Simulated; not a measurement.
**BaZrS3 (Pnma): the dielectric response by several routes**

Aim: the electronic dielectric constant of BaZrS3 (Pnma) by perturbation theory, a sum over states and the RPA step of G0W0.

Main program and level: unnamed code; linear response on PBE, plane waves, PAW.

### Step 1. Set-up

The structure is orthorhombic, space group Pnma (No. 62). Conventional cell: a = 7.054 Å, b = 9.974 Å, c = 7.061 Å, α = 90.00°, β = 90.00°, γ = 90.00°. Nearest to Ba lie 10 S at 3.14 to 3.96 Å. Nearest to Zr lie 6 S at 2.54 to 2.55 Å. Nearest to S lie 2 Zr at 2.54 Å and 4 Ba at 3.14 to 3.96 Å. Nearest to S lie 2 Zr at 2.55 Å and 3 Ba at 3.15 to 3.44 Å. Farther neighbours and most contacts between anions are not listed.

Geometry: measured lattice cell, ions relaxed with PBE; the structure entry is the Materials Project's. The runs that relaxed it are not among those shown. Spin-orbit coupling is left out unless a step names it. The default PAW set here is soft_2. Its files were made with PBE.

### Step 2. Response to a homogeneous field

The response to a uniform field gives ε∞, a yardstick for the screening that GW builds on its mesh.

This step: dielectric response by perturbation theory, PBE, plane waves, PAW.

Contents of input.yaml:

```yaml
crystal:
  lattice:
    - [7.054, 0.0, 0.0]
    - [0.0, 9.9736, 0.0]
    - [0.0, 0.0, 7.061]
  atoms:
    - { symbol: Ba, position: [0.0467139228, 0.25, 0.0083856206] }
    - { symbol: Ba, position: [0.4532860772, 0.75, 0.5083856206] }
    - { symbol: Ba, position: [0.5467139228, 0.25, 0.4916143794] }
    - { symbol: Ba, position: [0.9532860772, 0.75, 0.9916143794] }
    - { symbol: Zr, position: [0.0, 0.0, 0.5] }
    - { symbol: Zr, position: [0.5, 0.0, 0.0] }
    - { symbol: Zr, position: [0.5, 0.5, 0.0] }
    - { symbol: Zr, position: [0.0, 0.5, 0.5] }
    - { symbol: S, position: [0.9940911329, 0.25, 0.5669055681] }
    - { symbol: S, position: [0.5059088671, 0.75, 0.0669055681] }
    - { symbol: S, position: [0.4940911329, 0.25, 0.9330944319] }
    - { symbol: S, position: [0.0059088671, 0.75, 0.4330944319] }
    - { symbol: S, position: [0.2103586645, 0.9652862086, 0.7887166129] }
    - { symbol: S, position: [0.2896413355, 0.0347137914, 0.2887166129] }
    - { symbol: S, position: [0.7103586645, 0.5347137914, 0.7112833871] }
    - { symbol: S, position: [0.7896413355, 0.4652862086, 0.2112833871] }
    - { symbol: S, position: [0.7896413355, 0.0347137914, 0.2112833871] }
    - { symbol: S, position: [0.7103586645, 0.9652862086, 0.7112833871] }
    - { symbol: S, position: [0.2896413355, 0.4652862086, 0.2887166129] }
    - { symbol: S, position: [0.2103586645, 0.5347137914, 0.7887166129] }
kpoints:
  mp_grid: { grid: [4, 2, 4] }
hamiltonian:
  xc: pbe
scf:
  occupations: { method: fixed }
dielectric: {}
```

Launch:

```sh
dft run input.yaml --threads 32 --pin off --max-ram 129024MiB --backend cuda --events-out ev --progress --plain --runs-dir out --devices 1 --max-vram 157GiB  # rebuilt from the run's record
```

Numbers of over 12 decimals in the logs are rounded to 6 here.

What it wrote:

```text
GPUs: using 1 of 1 available (devices: 1).
Engine: dft, aarch64-unknown-linux-gnu
Pseudopotentials: kind: paw
Pseudopotential: Ba, paw, valence charge 10, recommended cutoff 420 eV (normal), Ba.paw
Pseudopotential: Zr, paw, valence charge 12, recommended cutoff 420 eV (normal), Zr.paw
Pseudopotential: S, paw, valence charge 6, recommended cutoff 420 eV (normal), S.paw
Functional definition: PBE
  parameter kappa = 0.804
  parameter beta = 0.066725
  exchange = pbe_x(kappa = kappa, mu = beta*pi^2/3)
  correlation = pbe_c(beta = beta)
[...]
Crystal: 20 atoms, lattice volume = 496.768 Å³
Basis set: ecut = 420 eV, 9753 PW (Γ), exchange–correlation on 96×144×96 points (8 copies of the dense FFT grid, shifted against one another)
Bands: 100, of which v1, the nominal top of the filled ones, is band 80 counted from 1 (79 counted from 0)
Symmetry: 8 space group operations
k-points: 20 of 32 (irreducible under 1 space group operation, time reversal used)
Non-local potential: Ba, projectors of the file, l = 0: 3, l = 1: 2, l = 2: 2, l = 3: 2
Non-local potential: Zr, projectors of the file, l = 0: 3, l = 1: 2, l = 2: 2, l = 3: 2
Non-local potential: S, projectors of the file, l = 0: 2, l = 1: 2, l = 2: 2
PAW form: soft (Blöchl's): semilocal exchange-correlation on the pseudo side does not see the compensation charge
PAW one-centre angular grid: Ba, 194 points (default); XC on 64 Gauss nodes
PAW one-centre angular grid: Zr, 590 points (default); XC on 64 Gauss nodes
PAW one-centre angular grid: S, 110 points (default); XC on 64 Gauss nodes
Initial density: superposition of atomic densities (neutral atoms: chi_scale 0, normalization atom), corrected by the library's trained network
Initial wavefunctions: pseudopotential atomic-orbital guess
[...]
Functional: x = pbe(κ = 0.804, μ = 0.219515), c = pbe(β = 0.066725)
SCF iter   1: F=—  HF=-51395.376754 eV  |F-HF|=—  |Δ(HF+E_count)|=         —  Δρ=1.40e-3  dr2=1.32e-2  ethr=1.77e-3  ⟨swp⟩=5.1  Hψ=7296  notcnv=0  defer=318
preconditioner: auto → Resta (q_TF=auto, 2.259 Å⁻¹)  ε∞=5.1  [insulator: Δε(μ)=0.977 eV  Ē_g=9.048 eV  n_scr=98 (ndim 8)  ℏωp=18.3 eV  f_vac=0.000  ε∞_Penn≈5.1]
SCF iter   2: F=—  HF=-51395.376901 eV  |F-HF|=—  |Δ(HF+E_count)|=   1.47e-4  Δρ=6.41e-4  dr2=1.10e-3  ethr=8.22e-6  ⟨swp⟩=2.8  Hψ=3978  notcnv=0  defer=356
[...]
SCF iter   9: F=-51395.378600 eV  HF=-51395.378600 eV  |F-HF|=2.91e-11  |Δ(HF+E_count)|=  1.16e-10  Δρ=2.86e-8  dr2=6.59e-12  ethr=1.00e-12  ⟨swp⟩=14.3  Hψ=9144  notcnv=0
SCF 1 converged in 9 iterations: F = -51395.378600 eV  dr2 = 6.59e-12
  greatest PAW one-centre occupation: 0.995 electrons in one spin orbital (limit 2), on the Zr atom at site 6 (counted from 0), in its partial waves of l = 0
the response reads at least the filled bands of the reference SCF and the lowest empty band at each k-point, and that SCF's band table does not vouch for those bands. The notice of the band table in this run's record says why
[...]
DFPT response loops at Γ: preconditioner auto → Resta (q_TF=auto, 2.259 Å⁻¹)  ε∞=7.7 (no band partly filled); β = 1.00, the filter's whole step (`scf.mixing.beta` (0.50) is not read by the response loops at its default; to damp them type it under 1.00, their step now; it binds the ground state too); Broyden in place of MSR1
── the response to a field inside a basis, on 8×6×8 k-points: an SCF that follows is theirs, and a resumed run solves both again ──
[...]
Bands: 81, of which v1, the nominal top of the filled ones, is band 80 counted from 1 (79 counted from 0)
k-points: 48 of 384
[...]
Eigensolver: Dense (48 Hₖ)
SCF iter   1: F=—  HF=-51395.141324 eV  |F-HF|=—  |Δ(HF+E_count)|=         —  Δρ=4.42e-4  dr2=6.01e-4  ethr=1.00e-1
preconditioner: auto → Resta (q_TF=auto, 2.259 Å⁻¹)  ε∞=7.2  [insulator: Δε(μ)=1.159 eV  Ē_g=7.312 eV  n_scr=98 (ndim 8)  ℏωp=18.3 eV  f_vac=0.000  ε∞_Penn≈7.2]
SCF iter   2: F=—  HF=-51395.141368 eV  |F-HF|=—  |Δ(HF+E_count)|=   4.41e-5  Δρ=2.42e-4  dr2=1.08e-4  ethr=3.76e-7
SCF iter   3: F=—  HF=-51395.141419 eV  |F-HF|=—  |Δ(HF+E_count)|=   5.07e-5  Δρ=5.13e-5  dr2=9.82e-6  ethr=6.77e-8
SCF iter   4: F=—  HF=-51395.141421 eV  |F-HF|=—  |Δ(HF+E_count)|=   2.66e-6  Δρ=9.69e-6  dr2=6.54e-7  ethr=6.14e-9
SCF iter   5: F=-51395.141422 eV  HF=-51395.141422 eV  |F-HF|=4.67e-9  |Δ(HF+E_count)|=   2.55e-7  Δρ=3.24e-6  dr2=7.15e-8  ethr=4.09e-10
SCF 1 converged in 5 iterations: F = -51395.141422 eV  dr2 = 7.15e-8
  greatest PAW one-centre occupation: 0.995 electrons in one spin orbital (limit 2), on the Zr atom at site 7 (counted from 0), in its partial waves of l = 0
[...]
DFPT response loops at Γ: preconditioner auto → Resta (q_TF=auto, 2.259 Å⁻¹)  ε∞=7.2 (no band partly filled); β = 1.00, the filter's whole step (`scf.mixing.beta` (0.50) is not read by the response loops at its default; to damp them type it under 1.00, their step now; it binds the ground state too); Broyden in place of MSR1
WARN: field response: inside a basis, on 8×6×8 points, no mesh in reach settles it: take ε∞, Z* and everything formed from them with what they may err, as stated (eps_inf_uncertainty, zstar_uncertainty_e), and compare with field_mesh: kpoints on a denser kpoints.mp_grid
SCF converged after 9 iterations
Free energy (F): -51395.378600 eV
Harris-Foulkes:  -51395.378600 eV  (|F-HF|=2.91e-11)
Internal energy: -51395.378600 eV  (E = F + TS)
E sigma→0 (E₀):  -51395.378600 eV
Fermi energy:    7.459950 eV
--- Per-component energies (eV) ---
  E_band       = -744.473845
  E_kinetic    = 3297.917665
  E_local      = -6052.308718  (includes V_loc(G=0)·N_el)
  E_nonlocal   = 877.236350
  E_hartree    = 2011.894499
  E_xc         = -2497.220801
  E_vxc        = -2372.033754  (∫ρ·V_xc dr)
  E_paw        = -39919.503214  (= ΣΔE_a)
  E_vpaw       = -519.074505  (= ΣTr[D̂ρ^β])
  E_aug_tail   = 0.000109  (compensation charges beyond the density's cutoff)
  E_ewald      = -9113.394489
  E_smearing   = -0.000000  (= −TS)
  E_closure    = -0.000000  (closes the sum)
  Σ components = -51395.378600   (vs F -51395.378600, Δ=0.00e0)
--- Band table (eV; the first three rows and the last of 20) ---
[... rows of the band table ...]
--- Dielectric response (ions clamped): 3 representative field directions + reference, inside a basis on a mesh of 384 k-points (Σ response iterations 12) ---
  ε∞ (high-frequency dielectric tensor):
        9.647732     0.000000     0.000000
        0.000000     9.644334     0.000000
        0.000000     0.000000     9.470520
  Born effective charges Z* (e; rows j = field, columns β = displacement):
    site 0:
         2.70151   -0.00000   -0.22921
         0.00000    2.70477    0.00000
        -0.22160    0.00000    2.74207
    site 1:
         2.70151    0.00000    0.22921
         0.00000    2.70477    0.00000
         0.22160    0.00000    2.74207
    site 2:
         2.70151   -0.00000    0.22921
         0.00000    2.70477    0.00000
         0.22160    0.00000    2.74207
    site 3:
         2.70151    0.00000   -0.22921
         0.00000    2.70477    0.00000
        -0.22160    0.00000    2.74207
    site 4:
         7.75172   -0.01831    0.63469
        -0.04555    7.87433    0.88270
        -0.82596   -1.04360    7.72684
    site 5:
         7.75172   -0.01831   -0.63469
        -0.04555    7.87433   -0.88270
         0.82596    1.04360    7.72684
    site 6:
         7.75172    0.01831   -0.63469
         0.04555    7.87433    0.88270
         0.82596   -1.04360    7.72684
    site 7:
         7.75172    0.01831    0.63469
         0.04555    7.87433   -0.88270
        -0.82596    1.04360    7.72684
    site 8:
        -1.98913   -0.00000   -0.20428
         0.00000   -6.30276    0.00000
         0.01195    0.00000   -2.22062
    site 9:
        -1.98913    0.00000    0.20428
         0.00000   -6.30276    0.00000
        -0.01195    0.00000   -2.22062
    site 10:
        -1.98913   -0.00000    0.20428
        -0.00000   -6.30276    0.00000
        -0.01195    0.00000   -2.22062
    site 11:
        -1.98913    0.00000   -0.20428
         0.00000   -6.30276    0.00000
         0.01195    0.00000   -2.22062
    site 12:
        -4.23205   -0.05719   -2.11676
[...]
site 13:
[...]
site 14:
[...]
site 15:
[...]
site 16:
        -4.23205   -0.05719   -2.11676
        -0.08183   -2.13817    0.01728
        -1.98436   -0.04651   -4.12415
    site 17:
        -4.23205   -0.05719    2.11676
        -0.08183   -2.13817   -0.01728
         1.98436    0.04651   -4.12415
    site 18:
        -4.23205    0.05719    2.11676
         0.08183   -2.13817    0.01728
         1.98436   -0.04651   -4.12415
    site 19:
        -4.23205    0.05719   -2.11676
         0.08183   -2.13817   -0.01728
        -1.98436    0.04651   -4.12415
  Z* charge neutrality: 4.733e-2 e pre-enforcement
  solved inside a basis spanned on kpoints, on 8×6×8 k-points, which do not settle them: ε∞ is read to err by 7.5e-2, Z* by 1.1e-1 e (field_mesh: kpoints solves on kpoints); Z* is corrected for what the basis lacks
```

Run time: 13 s. Hardware: 1 × NVIDIA GB200 with 32 threads of Arm Neoverse V2, shared host; peak memory 9.8 GiB; 2.9 min of CPU time.

Numbers from this step:

```yaml
stated_error_of_eps_infinity: 0.075
```

One over ε∞ averages 0.10, well under the quarter of exact exchange in PBE0, which by this rule of thumb may open the gap too far.

High-frequency dielectric tensor:

```
9.65 0.00 0.00
0.00 9.64 0.00
0.00 0.00 9.47
```

Born effective charge (e), principal values of the symmetric part by kind of site:

| atom | atoms with these values | low | middle | high | mean |
| --- | --- | --- | --- | --- | --- |
| Ba1 | 4 | 2.50 | 2.70 | 2.95 | 2.72 |
| Zr5 | 4 | 7.62 | 7.83 | 7.91 | 7.78 |
| S9 | 4 | -6.30 | -2.26 | -1.95 | -3.50 |
| S13 | 8 | -6.23 | -2.17 | -2.09 | -3.50 |

In full for Ba1:

```
 2.70  0.00 -0.23
 0.00  2.70  0.00
-0.22  0.00  2.74
```

### Step 3. Independent-particle spectrum

The independent-particle spectrum shows where the oscillator strength lies, before excitons and local fields.

This step: independent-particle optics on PBE, plane waves, PAW.

input.yaml, as its differences from that of step 2:

```diff
@@ -32,2 +32,4 @@
   occupations: { method: fixed }
-dielectric: {}
+  n_extra_bands: 340
+output:
+  optics: { e_range: [0, 25], de: 0.1, sigma: 0.2 }
```

What it wrote:

```text
[...]
GPUs: using 1 of 1 available (devices: 1).
[...]
device memory: the entry about to start is reckoned to put 32.8 GiB on a device that reports 182.5 GiB free (of which the cap on the GPU budget leaves the run 157.0 GiB)
GPU FFT provider: cuFFT
GPU libraries: cuBLAS 13.8.1, cuFFT 12.4.0, cuSOLVER 12.3.2
GPU matrix products: emulated (plane waves: as basis.precision tells), large ones in fixed point in workspaces of 1.00 GiB
Crystal: 20 atoms, lattice volume = 496.768 Å³
Basis set: ecut = 420 eV, 9753 PW (Γ)
Bands: 420, of which v1, the nominal top of the filled ones, is band 80 counted from 1 (79 counted from 0)
Symmetry: 8 space group operations
[...]
k-points: 18 of 32
[...]
GPU buffer pool allocated for 165888 grid points (all kernels)
GPU transforms: local potential and band sums: pruned to the plane-wave sphere, on 48×72×48
[...]
SCF iter   1: F=—  HF=-51395.381020 eV  |F-HF|=—  |Δ(HF+E_count)|=         —  Δρ=1.39e-3  dr2=1.19e-2  ethr=1.77e-3  ⟨swp⟩=5.0  Hψ=26493  notcnv=0  defer=6056
[...]
SCF iter  10: F=-51395.378896 eV  HF=-51395.378896 eV  |F-HF|=2.18e-11  |Δ(HF+E_count)|=  7.28e-12  Δρ=3.89e-8  dr2=4.23e-12  ethr=1.00e-12  ⟨swp⟩=16.3  Hψ=81311  notcnv=0
SCF 1 converged in 10 iterations: F = -51395.378896 eV  dr2 = 4.23e-12
[...]
Optics k sum: 0 of 18 k-points
Optics k sum: 1 of 18 k-points
[...]
Optics k sum: 18 of 18 k-points
[...]
SCF converged after 10 iterations
Free energy (F): -51395.378896 eV
[...]
Internal energy: -51395.378896 eV  (E = F + TS)
E sigma→0 (E₀):  -51395.378896 eV
Fermi energy:    7.459955 eV
[...]
--- Band table (eV; the first three rows and the last of 18) ---
[... rows of the band table ...]
```

Run time: 19 s. Hardware: 1 × NVIDIA GB200 with 32 threads; peak memory 13 GiB.

This step gave:

```
ε∞ without local fields (xx, yy, zz)                                   : 10.31, 10.33, 10.20
electrons in the f-sum (xx, yy, zz)                                    : 143.3, 143.4, 143.4
bands in the explicit sum (the static value is completed to all bands) : 420
```

The sum gives ε∞ = 10.31, 10.33 and 10.20 without local fields.

The ε₂ has structure finer than the step of the table below, so its rows give means over 1 eV, whole bins alone (the curve runs from 0 to 25 eV). Peaks (eV: height): xx 3.1: 11.4, 6.6: 7.26; yy 3.1: 12.0, 6.5: 8.14; zz 3.0: 12.0, 6.5: 7.37.

Independent particles, no local fields, Gaussian width 0.2 eV. Table of ε₂ by photon energy; means over each step:

| photon energy (eV) | xx | yy | zz |
| --- | --- | --- | --- |
| 1 | 1.25 | 1.13 | 0.931 |
| 2 | 6.98 | 6.84 | 6.69 |
| 3 | 10.1 | 10.5 | 10.3 |
| 4 | 5.48 | 5.78 | 5.58 |
| 5 | 5.64 | 5.22 | 5.95 |
| 6 | 6.08 | 6.36 | 6.45 |
| 7 | 6.08 | 6.33 | 5.74 |
| 8 | 4.38 | 4.69 | 4.88 |
| 9 | 3.35 | 3.24 | 3.40 |
| 10 | 2.37 | 2.22 | 2.15 |
| 11 | 1.91 | 1.86 | 1.91 |
| 12 | 1.79 | 1.75 | 1.74 |
| 13 | 1.97 | 1.94 | 1.89 |
| 14 | 1.64 | 1.56 | 1.57 |
| 15 | 1.43 | 1.35 | 1.41 |
| 16 | 1.52 | 1.58 | 1.52 |
| 17 | 2.09 | 2.03 | 2.06 |
| 18 | 1.47 | 1.54 | 1.48 |
| 19 | 0.711 | 0.738 | 0.684 |
| 20 | 0.410 | 0.400 | 0.402 |
| 21 | 0.319 | 0.311 | 0.321 |
| 22 | 0.229 | 0.224 | 0.233 |
| 23 | 0.199 | 0.195 | 0.215 |
| 24 | 0.163 | 0.166 | 0.173 |

(Part 1 of 2 ends here.)

[Paths, hosts, dates, memory and timing lines, banners, echoed tables and standing remarks are left out of the program output.]

[Logs are printed without paths, hosts, clocks, repeated set-up lines and the standing remarks that a program may print on its own settings, such as how far it seeks lower states.]

[Runs of the session that timed out or met a known fault of the program may be left out.]

[Cells called generated may have been cut or substituted from an entry of the Crystallography Open Database or the Materials Project.]

[Hosts, paths, dates, database ids (printed as entryN), source tags and the programs' standing remarks are cut or masked in the printed files.]
